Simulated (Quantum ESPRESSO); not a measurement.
**BaF2 (Frankdicksonite): zone-centre phonons**

Aim: the zone-centre modes of BaF2 (Frankdicksonite).

Calculated with Quantum ESPRESSO 7.5; DFT LDA, scalar-relativistic, plane waves, PseudoDojo norm-conserving pseudopotentials.

## 1. The structure

Symmetry: Fm-3m, No. 225, cubic system. Conventional cell: a = 6.200 Å, b = 6.200 Å, c = 6.200 Å, α = 90.00°, β = 90.00°, γ = 90.00°. Ba has 8 F at 2.68 Å nearest. F has 4 Ba at 2.68 Å nearest. Farther neighbours and most contacts between anions are not listed.

## 2. A probe with smearing

Before anything dear is run, a loose run with smearing shows whether this is a metal and how far the cell is from rest.

File probe.in:

```
&control
   calculation = 'scf'
   prefix = 'x'
   outdir = './tmp'
   pseudo_dir = './pseudo'
   tprnfor = .true.
   tstress = .true.
   verbosity = 'high'
/
&system
   ibrav = 0
   nat = 3
   ntyp = 2
   ecutwfc = 84.0
   occupations = 'smearing'
   smearing = 'gaussian'
   degauss = 0.01
/
&electrons
   conv_thr = 1.0d-07
   mixing_beta = 0.7
   electron_maxstep = 100
/
ATOMIC_SPECIES
 Ba    137.3270  Ba.upf
 F      18.9984  F.upf
CELL_PARAMETERS angstrom
     0.000000000    3.100050000    3.100050000
     3.100050000    0.000000000    3.100050000
     3.100050000    3.100050000    0.000000000
ATOMIC_POSITIONS crystal
 Ba     0.000000000   0.000000000   0.000000000
 F      0.250000000   0.250000000   0.250000000
 F      0.750000000   0.750000000   0.750000000
K_POINTS automatic
 6 6 6 0 0 0
```

Launch:

```
$ OMP_NUM_THREADS=1 mpirun -n 4 pw.x -nk 4 -in probe.in > probe.out
```

Output:

```text
[banners, grids, parts of the stress and lines that vanish by symmetry left out]
Program PWSCF v.7.5
     Message from routine setup:
     using ibrav=0 with symmetry is DISCOURAGED, use correct ibrav instead
[...]
kinetic-energy cutoff     =      84.0000  Ry
     charge density cutoff     =     336.0000  Ry
     scf convergence threshold =      1.0E-07
[...]
Exchange-correlation= SLA  PW   NOGX NOGC
                           (   1   4   0   0   0   0   0)
[...]
48 Sym. Ops., with inversion, found
[...]
(     0          1          0      )
                  (     0          0          1      )
[...]
( -0.0000000  1.0000000  0.0000000 )
                  ( -0.0000000  0.0000000  1.0000000 )
[...]
(     1          0         -1      )
                  (     0          0         -1      )
[...]
(    -1          1          0      )
                  (     0          1         -1      )
[...]
( -1.0000000  0.0000000 -0.0000000 )
                  ( -0.0000000  1.0000000 -0.0000000 )
[...]
number of k points=    16  Gaussian smearing, width (Ry)=  0.0100
[...]
End of self-consistent calculation
[...]
the Fermi energy is     6.7381 ev
!    total energy              =    -155.16443635 Ry
[...]
convergence has been achieved in   8 iterations
[...]
atom    1 type  1   force =     0.00000000   -0.00000000   -0.00000000
     atom    2 type  2   force =    -0.00000000   -0.00000000    0.00000000
     atom    3 type  2   force =    -0.00000000    0.00000000   -0.00000000
[...]
Total force =     0.000000     Total SCF correction =     0.000000
[...]
total   stress  (Ry/bohr**3)                   (kbar)     P=      -41.50
[...]
XML data file, charge density, pseudopotentials, collected wavefunctions

   JOB DONE.
```

Wall time 4.6 s (4 MPI ranks of Intel Xeon Platinum 8375C at 2.90GHz (Ice Lake), shared host).

Numbers from this step:

```yaml
volume_per_atom: 19.86 Å³
pressure: -4.15 GPa
gap_on_the_k_mesh: 6.451 eV
```

A gap of 6.5 eV opens on this mesh, so the crystal is taken as an insulator; the start stands at -4.2 GPa.

## 3. Relaxation

The relaxation runs at a cutoff a fifth above that of the response, since stress converges more slowly with the basis than frequencies do. Forces and stress are brought to rest with tight thresholds.

File relax.in:

```
&control
   calculation = 'vc-relax'
   prefix = 'x'
   outdir = './tmp'
   pseudo_dir = './pseudo'
   tprnfor = .true.
   tstress = .true.
   forc_conv_thr = 2.0d-05
   etot_conv_thr = 1.0d-07
   nstep = 40
/
&system
   ibrav = 0
   nat = 3
   ntyp = 2
   ecutwfc = 101
   occupations = 'fixed'
   nbnd = 14
/
&electrons
   conv_thr = 1.0d-11
   mixing_beta = 0.7
   electron_maxstep = 100
/
&ions
/
&cell
   press_conv_thr = 0.2
/
ATOMIC_SPECIES
 Ba    137.3270  Ba.upf
 F      18.9984  F.upf
CELL_PARAMETERS angstrom
     0.000000000    3.100050000    3.100050000
     3.100050000    0.000000000    3.100050000
     3.100050000    3.100050000    0.000000000
ATOMIC_POSITIONS crystal
 Ba     0.000000000   0.000000000   0.000000000
 F      0.250000000   0.250000000   0.250000000
 F      0.750000000   0.750000000   0.750000000
K_POINTS automatic
 6 6 6 0 0 0
```

Launch:

```
$ OMP_NUM_THREADS=1 mpirun -n 4 pw.x -nk 4 -in relax.in > relax.out
```

Output:

```text
[banners, grids, parts of the stress and lines that vanish by symmetry left out]
[banner, memory and clock lines left out]
Program PWSCF v.7.5

[...]
kinetic-energy cutoff     =     101.0000  Ry
     charge density cutoff     =     404.0000  Ry
     scf convergence threshold =      1.0E-11
[...]
energy convergence thresh.=      1.0E-07
     force convergence thresh. =      2.0E-05
     press convergence thresh. =      2.0E-01
     Exchange-correlation= SLA  PW   NOGX NOGC
                           (   1   4   0   0   0   0   0)
[...]
48 Sym. Ops., with inversion, found
[...]
number of k points=    16
[...]
End of self-consistent calculation
[...]
highest occupied, lowest unoccupied level (ev):     2.7696    9.2207
!    total energy              =    -155.16447960 Ry
[...]
convergence has been achieved in  12 iterations
[...]
atom    1 type  1   force =     0.00000000   -0.00000000   -0.00000000
     atom    2 type  2   force =     0.00000000   -0.00000000    0.00000000
     atom    3 type  2   force =     0.00000000    0.00000000    0.00000000
     Total force =     0.000000     Total SCF correction =     0.000000
[...]
total   stress  (Ry/bohr**3)                   (kbar)     P=      -41.53
[...]
number of bfgs steps    =   0
[...]
CELL_PARAMETERS (angstrom)
[...]
ATOMIC_POSITIONS (crystal)
Ba              -0.0000000000        0.0000000000        0.0000000000
F                0.2500000000        0.2500000000        0.2500000000
F                0.7500000000        0.7500000000        0.7500000000
[...]
New effective cutoffs (rho, wfc):  409.24  102.44
[...]
End of self-consistent calculation
[...]
highest occupied, lowest unoccupied level (ev):     2.9678    9.5112
!    total energy              =    -155.16654687 Ry
[...]
convergence has been achieved in   8 iterations
[...]
atom    1 type  1   force =     0.00000000    0.00000000    0.00000000
     atom    2 type  2   force =    -0.00000000    0.00000000    0.00000000
     atom    3 type  2   force =     0.00000000   -0.00000000   -0.00000000
     Total force =     0.000000     Total SCF correction =     0.000000
[...]
total   stress  (Ry/bohr**3)                   (kbar)     P=      -30.17
[...]
number of bfgs steps    =   1
[...]
CELL_PARAMETERS (angstrom)
[...]
ATOMIC_POSITIONS (crystal)
Ba              -0.0000000000        0.0000000000        0.0000000000
[...]
New effective cutoffs (rho, wfc):  418.10  104.66
[...]
End of self-consistent calculation
[...]
highest occupied, lowest unoccupied level (ev):     3.2796    9.9631
!    total energy              =    -155.16829443 Ry
[...]
convergence has been achieved in   9 iterations
[...]
atom    1 type  1   force =    -0.00000000   -0.00000000    0.00000000
     atom    2 type  2   force =    -0.00000000   -0.00000000   -0.00000000
     atom    3 type  2   force =    -0.00000000    0.00000000    0.00000000
     Total force =     0.000000     Total SCF correction =     0.000000
[...]
total   stress  (Ry/bohr**3)                   (kbar)     P=      -10.47
[...]
number of bfgs steps    =   2
[...]
CELL_PARAMETERS (angstrom)
[...]
ATOMIC_POSITIONS (crystal)
[...]
New effective cutoffs (rho, wfc):  422.78  105.83
[...]
End of self-consistent calculation
[...]
highest occupied, lowest unoccupied level (ev):     3.4471   10.2033
!    total energy              =    -155.16850048 Ry
[...]
convergence has been achieved in   9 iterations
[...]
atom    1 type  1   force =    -0.00000000   -0.00000000   -0.00000000
     atom    2 type  2   force =    -0.00000000    0.00000000    0.00000000
     atom    3 type  2   force =     0.00000000    0.00000000   -0.00000000
     Total force =     0.000000     Total SCF correction =     0.000000
[...]
total   stress  (Ry/bohr**3)                   (kbar)     P=        1.04
[...]
number of bfgs steps    =   3
[...]
CELL_PARAMETERS (angstrom)
[...]
ATOMIC_POSITIONS (crystal)
[...]
New effective cutoffs (rho, wfc):  422.36  105.72
[...]
End of self-consistent calculation
[...]
highest occupied, lowest unoccupied level (ev):     3.4319   10.1816
!    total energy              =    -155.16850241 Ry
[...]
convergence has been achieved in   6 iterations
[...]
atom    1 type  1   force =     0.00000000    0.00000000   -0.00000000
     atom    2 type  2   force =     0.00000000    0.00000000    0.00000000
     atom    3 type  2   force =     0.00000000   -0.00000000   -0.00000000
     Total force =     0.000000     Total SCF correction =     0.000000
[...]
total   stress  (Ry/bohr**3)                   (kbar)     P=       -0.03
[...]
number of bfgs steps    =   4
[...]
small trust_radius: resetting bfgs history
[...]
CELL_PARAMETERS (angstrom)
[...]
ATOMIC_POSITIONS (crystal)
[...]
New effective cutoffs (rho, wfc):  422.36  105.72
[...]
End of self-consistent calculation
[...]
highest occupied, lowest unoccupied level (ev):     3.4321   10.1818
!    total energy              =    -155.16850241 Ry
[...]
convergence has been achieved in   3 iterations
[...]
atom    1 type  1   force =    -0.00000000   -0.00000000    0.00000000
     atom    2 type  2   force =    -0.00000000   -0.00000000    0.00000000
     atom    3 type  2   force =     0.00000000    0.00000000   -0.00000000
     Total force =     0.000000     Total SCF correction =     0.000000
[...]
total   stress  (Ry/bohr**3)                   (kbar)     P=       -0.02
[...]
bfgs converged in   6 scf cycles and   5 bfgs steps
[...]
End of BFGS Geometry Optimization
     Final enthalpy           =    -155.1685024130 Ry
     File ./tmp/x.bfgs deleted, as requested
[...]
CELL_PARAMETERS (angstrom)
[...]
ATOMIC_POSITIONS (crystal)
[...]
F                0.2500000000        0.2500000000        0.2500000000
F                0.7500000000        0.7500000000        0.7500000000
[...]
Final scf calculation at the relaxed structure.
[...]
kinetic-energy cutoff     =     101.0000  Ry
     charge density cutoff     =     404.0000  Ry
     scf convergence threshold =      1.0E-13
[...]
press convergence thresh. =      2.0E-01
     Exchange-correlation= SLA  PW   NOGX NOGC
                           (   1   4   0   0   0   0   0)
[...]
48 Sym. Ops., with inversion, found
[...]
number of k points=    16
[...]
End of self-consistent calculation
[...]
highest occupied, lowest unoccupied level (ev):     3.4321   10.1818
!    total energy              =    -155.16849341 Ry
[...]
convergence has been achieved in  12 iterations
[...]
atom    1 type  1   force =    -0.00000000   -0.00000000    0.00000000
     atom    2 type  2   force =     0.00000000    0.00000000   -0.00000000
     atom    3 type  2   force =     0.00000000   -0.00000000   -0.00000000
     Total force =     0.000000     Total SCF correction =     0.000000
[...]
total   stress  (Ry/bohr**3)                   (kbar)     P=       -0.06
[...]
XML data file, charge density, pseudopotentials, collected wavefunctions
```

It took 36 s on 4 MPI ranks.

Step by step:

```tsv
step	energy less that of the first step (eV)	largest force (eV/Å)	pressure (GPa)	volume (Å³)
1	0.0000	0.0000	-4.15	59.58
2	-0.0281	0.0000	-3.02	58.33
3	-0.0519	0.0000	-1.05	56.49
4	-0.0547	0.0000	0.10	55.55
5	-0.0547	0.0000	0.00	55.64
6	-0.0547	0.0000	0.00	55.63
7	-0.0546	0.0000	-0.01	55.63
```

```tsv
conventional cell, symmetrised	before	after	change
a (Å)	6.200	6.060	-2.3 %
b (Å)	6.200	6.060	-2.3 %
c (Å)	6.200	6.060	-2.3 %
volume (Å³/atom)	19.86	18.54	-6.6 %
```

The relaxed structure:

```xyz
3
Lattice="0.0000 3.0300 3.0300 3.0300 0.0000 3.0300 3.0300 3.0300 0.0000" Properties=species:S:1:pos:R:3 pbc="T T T"
Ba    0.0000    0.0000    0.0000
F     1.5150    1.5150    1.5150
F     4.5450    4.5450    4.5450
```

The last row of the table of steps is pw.x's closing run on a basis chosen anew for the final cell, so its energy can jump.

Read from the output:

| Item | Value |
| --- | --- |
| volume per atom | 18.54 Å³ |
| pressure | -0.006000 GPa |
| gap on the k-mesh | 6.750 eV |

The volume changes by -6.6 % from the cell with which this run began.

## 4. Ground state

The response is built on this ground state, so it is converged far tighter than an energy would need. With a gap, occupations are fixed, which also allows the response to an electric field.

File scf.in:

```
&control
   calculation = 'scf'
   prefix = 'x'
   outdir = './tmp'
   pseudo_dir = './pseudo'
   tprnfor = .true.
   tstress = .true.
/
&system
   ibrav = 0
   nat = 3
   ntyp = 2
   ecutwfc = 84.0
   occupations = 'fixed'
   nbnd = 14
/
&electrons
   conv_thr = 1.0d-12
   mixing_beta = 0.7
   electron_maxstep = 100
/
ATOMIC_SPECIES
 Ba    137.3270  Ba.upf
 F      18.9984  F.upf
CELL_PARAMETERS angstrom
     0.000000000    3.029968066    3.029968066
     3.029968066    0.000000000    3.029968066
     3.029968066    3.029968066    0.000000000
ATOMIC_POSITIONS crystal
 Ba     0.000000000   0.000000000   0.000000000
 F      0.250000000   0.250000000   0.250000000
 F      0.750000000   0.750000000   0.750000000
K_POINTS automatic
 6 6 6 0 0 0
```

Launch:

```
$ OMP_NUM_THREADS=1 mpirun -n 4 pw.x -nk 4 -in scf.in > scf.out
```

Output:

```text
[banners, grids, parts of the stress and lines that vanish by symmetry left out]
[banner, memory and clock lines left out]
Program PWSCF v.7.5

[...]
kinetic-energy cutoff     =      84.0000  Ry
     charge density cutoff     =     336.0000  Ry
     scf convergence threshold =      1.0E-12
[...]
Exchange-correlation= SLA  PW   NOGX NOGC
                           (   1   4   0   0   0   0   0)
[...]
48 Sym. Ops., with inversion, found
[...]
number of k points=    16
[...]
End of self-consistent calculation
[...]
highest occupied, lowest unoccupied level (ev):     3.4320   10.1818
!    total energy              =    -155.16845028 Ry
[...]
convergence has been achieved in  13 iterations
[...]
atom    1 type  1   force =     0.00000000    0.00000000    0.00000000
     atom    2 type  2   force =     0.00000000    0.00000000    0.00000000
     atom    3 type  2   force =     0.00000000    0.00000000    0.00000000
     Total force =     0.000000     Total SCF correction =     0.000000
[...]
total   stress  (Ry/bohr**3)                   (kbar)     P=       -0.08
[...]
XML data file, charge density, pseudopotentials, collected wavefunctions
```

Run time: 6.6 s. Hardware: 4 MPI ranks.

This step gave:

```
pressure : -0.008 GPa
```

The cell stands at -0.008 GPa, close enough for phonons.

(Continued in part 2 of 2.)

[Host names and launcher messages were left out of these logs when they were recorded.]

[Logs are printed without paths, hosts, clocks, repeated set-up lines and the standing remarks that a program may print on its own settings, such as how far it seeks lower states.]

[Hosts, paths, dates, database ids (printed as entryN), source tags and the programs' standing remarks are cut or masked in the printed files.]
